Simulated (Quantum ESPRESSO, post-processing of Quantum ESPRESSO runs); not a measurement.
# Zinc-blende GaN: change of the LDA band gap and electron mass between two cell volumes

## Problem

Published band gaps of one compound often differ although the same functional was used, because the cells differ. A cell relaxed with a functional that binds too strongly or too weakly carries its volume error into the gap, and this shift is often as large as the difference between two semilocal functionals at a fixed cell. Before two such gaps or masses are compared, the part due to volume should be taken out.

The case here is GaN in the cubic zinc-blende form, not the wurtzite form of common light-emitting diodes. The first cell was relaxed in the local-density approximation (LDA); the second is larger. Both band structures were computed with the LDA, without spin–orbit coupling. Starting structures of one or more of the runs came from the Materials Project.

The deformation potentials are central differences: every length of the first cell was changed by ±ε₀, the band edges were read relative to the mean potential at the nuclei, and their difference was divided by the change in ln V.

| quantity | symbol | value | unit | origin |
| --- | --- | --- | --- | --- |
| volume of the first cell | V_1 | 22.075 | Å³ | from the cell |
| volume of the second cell | V_2 | 22.888 | Å³ | from the cell |
| elastic constant c11 at the first cell | c_11 | 290.0 | GPa | computed [1] |
| elastic constant c12 at the first cell | c_12 | 159.4 | GPa | computed [1] |
| dE/d ln V of the valence top at the Γ point, from the mean potential at the nuclei | a_v | 0.2530 | eV | computed [1] |
| strain in each length, taken with both signs, from which the potentials and elastic constants were found (context) | ±ε_0 | 0.010 | – | computed [1] |
| dE/d ln V of the conduction valley at or near Γ, same reference | a(c,Γ) | −6.381 | eV | computed [1] |
| gap from the valence top to the Γ valley, first cell | E_Γ(V_1) | 2.009 | eV | computed [2] |
| electron mass at Γ, first cell | m_1 | 0.181 | m₀ | computed [2] |
| fundamental gap, direct, from the Γ point to the Γ point (context) | E_g | 2.01 | eV | computed [2] |

[1] Computed: Quantum ESPRESSO runs, post-processed, DFT LDA, scalar-relativistic, plane waves, PseudoDojo norm-conserving pseudopotentials.

[2] Computed: Quantum ESPRESSO 7.5, DFT LDA, scalar-relativistic, plane waves, PseudoDojo norm-conserving pseudopotentials.

1. Show that the gap shift does not depend on the reference potential, and estimate it.
2. Find the pressure that would take the first cell to the second volume.
3. Relate the electron mass at Γ to the direct gap, and fix the one unknown constant from the first cell.
4. Predict the mass in the second cell, first with that constant unchanged, then with the volume dependence of nearly free electrons.

## Solution

### Band edges under a change of volume

The atoms of zinc blende sit on sites fixed by symmetry, so a cubic cell has only its volume to vary. For a band edge i, define a_i = dE_i/d ln V. Then

E_i(V₂) − E_i(V₁) = ∫ a_i d ln V ≈ a_i ln(V₂/V₁),

where the first approximation is to hold a_i at its value in the first cell.

The zero of potential in an infinite crystal is arbitrary and may itself vary with volume, as φ(V). Another choice adds dφ/d ln V to every a_i. This term cancels in the difference of two edges:

E_Γ(V₂) ≈ E_Γ(V₁) + a_g,Γ ln(V₂/V₁), with a_g,Γ = a_c,Γ − a_v.

The numbers are

ln(V₂/V₁) = ln(22.888/22.075) = 0.0362

a_g,Γ = −6.381 eV − 0.2530 eV = −6.63 eV

ΔE_Γ = −6.63 eV × 0.0362 × 1000 meV/eV = −240 meV.

Relative to the mean potential at the nuclei, nearly all of the shift comes from the conduction edge, which falls as the crystal expands. Another reference would divide the same shift differently between the two edges.

### The equivalent pressure

A small strain ε in each length of a cubic crystal gives the normal stress (c₁₁ + 2c₁₂)ε and changes ln V by 3ε. Pressure is minus this stress, so

ΔP = −B ln(V₂/V₁), with B = (c₁₁ + 2c₁₂)/3.

B = (290.0 + 2 × 159.4)/3 GPa = 202.9 GPa

ΔP = −202.9 GPa × 0.0362 = −7.3 GPa.

The minus sign means tension on all sides. The linear law overstates it somewhat, because a crystal softens as it expands. With B = B₀ + B′P, integration of dP/d ln V = −B gives, to second order in x = ln(V₂/V₁),

ΔP ≈ −B₀x(1 − B′x/2).

For B′ of about 4, usual for such solids, the tension is about 7 % smaller, or half a gigapascal.

### Electron mass and direct gap

The periodic part u of a Bloch state obeys

[p²/2m₀ + U(r) + ħk·p/m₀ + ħ²k²/2m₀] u = E u.

At Γ the conduction state S is s-like, so the term linear in k vanishes. Second-order perturbation theory for k along x gives

E_c(k) = E_c + ħ²k²/2m₀ + (ħ²k²/m₀²) Σ_n |⟨S|p_x|n⟩|²/(E_c − E_n).

Setting this equal to E_c + ħ²k²/2m yields

m₀/m = 1 + (2/m₀) Σ_n |⟨S|p_x|n⟩|²/(E_c − E_n).

The second approximation keeps only the valence top. Without spin–orbit coupling it consists of three degenerate p-like states X, Y, Z, and only X has a matrix element of p_x with S. Hence

m₀/m − 1 = E_P/E_Γ, with E_P = 2|⟨S|p_x|X⟩|²/m₀.

Fitted to the computed mass, E_P becomes an effective constant that also absorbs the other bands:

E_P = (1/0.181 − 1) × 2.009 eV = 9.09 eV.

The mass in the first cell is thus reproduced by construction; only its change is predicted.

### Mass in the second cell

The gap in the second cell is estimated as 2.009 eV − 0.240 eV = 1.769 eV. With E_P unchanged,

m₂ = m₀/(1 + 9.09/1.769) = 0.163 m₀.

For the volume dependence of E_P, take the nearly-free-electron states S = √(2/L) cos Gx and X = √(2/L) sin Gx over a length L of whole periods:

⟨S|p_x|X⟩ = −iħG (2/L) ∫₀ᴸ cos²Gx dx = −iħG.

Thus E_P = 2ħ²G²/m₀. Since G varies as the inverse of the lattice constant, E_P ∝ V^(−2/3), and

E_P(V₂) = 9.09 eV × exp(−2 × 0.0362/3) = 8.873 eV

m₂′ = m₀/(1 + 8.873/1.769) = 0.166 m₀.

### Comparison with the calculation in the second cell

The references are the gap difference and the band curvature computed directly with the LDA in the two cells.

| quantity | by hand | reference | unit | hand value less reference |
| --- | --- | --- | --- | --- |
| shift of the gap to Γ | −240 | −240 (a) | meV | 0 (+0.0 %) |
| electron mass, constant E_P | 0.163 | 0.162 (a) | m₀ | +0.0010 (+0.6 %) |
| electron mass, E_P ∝ V^{−2/3} | 0.166 | 0.162 (a) | m₀ | +0.0040 (+2.5 %) |

(a) Full calculation, as in [2].

The volume change accounts for the whole gap difference within rounding. This tests linearity in ln V, not the LDA against experiment. The step of 0.0362 lies outside the range of about ±0.03 from which the slopes were taken, so a curvature term ½b[ln(V₂/V₁)]² would have appeared: b = 3 eV would give a miss of about 2 meV.

The computed mass falls by 0.019 m₀. The gap shift with constant E_P gives 0.018 m₀ of this, which is agreement within rounding. Letting E_P fall as V^(−2/3) gives only 0.015 m₀, a real shortfall.

A likely cause is the set of higher p-like conduction bands. They enter the sum with a negative sign, and so reduce the effective E_P by an amount R. The full calculation shows that their distance from the conduction edge, roughly 8 eV, hardly changes with volume. If their matrix elements also scale as for nearly free electrons, R is proportional to E_Γ apart from the common V^(−2/3) factor. Expansion lowers that factor by about 2.4 % but E_Γ by about 12 %, so the reduction shrinks and the effective E_P is pushed back up. An R of about one fifth of the effective E_P would balance the two changes. The sign is argued here; the size is conjecture, since the separate band contributions are not used. On this reading, the success of a constant E_P rests on a cancellation.

### Rule of thumb

For zinc-blende GaN in the LDA, 1 % more volume lowers the direct gap by about 0.07 eV and the electron mass by about 3 %, and corresponds to about 2 GPa of tension. An error of 1 % in the lattice constant therefore costs about 0.2 eV in the gap.

The example supports this for expansion by up to about 4 % in volume. It does not cover shear or uniaxial strain, nor compression strong enough to bring another conduction valley below the one at Γ.

Measured cost of this study's runs, whether or not they are used above (Quantum ESPRESSO's pw.x, LDA, GaN, 2 atoms, cutoff 84 Ry), on shared hosts:

| run | k-mesh | hardware | runs | wall time |
| --- | --- | --- | --- | --- |
| cell relaxation | 10×10×10 | 4 MPI ranks of Arm Neoverse V1 | 1 | 25 s |
| SCF | 10×10×10 | 4 MPI ranks of Arm Neoverse V1 | 1 | 7.1 s |
| bands at fixed density | – | 4 MPI ranks of Arm Neoverse V1 | 7 | 1.1 to 9.6 s each |
| SCF | 8×8×8 | 4 MPI ranks of Arm Neoverse V1 | 4 | 4.3 to 8.2 s each |
| relaxation of atoms | 8×8×8 | 4 MPI ranks of Arm Neoverse V1 | 2 | 22 s each |
| SCF | 10×10×10 | 8 MPI ranks of AMD EPYC 7R43 (Zen 3) | 1 | 6.8 s |
| bands at fixed density | – | 8 MPI ranks of AMD EPYC 7R43 (Zen 3) | 1 | 10 s |

Each time is that of one step. Some steps read the files of earlier runs, which need not all be listed here.
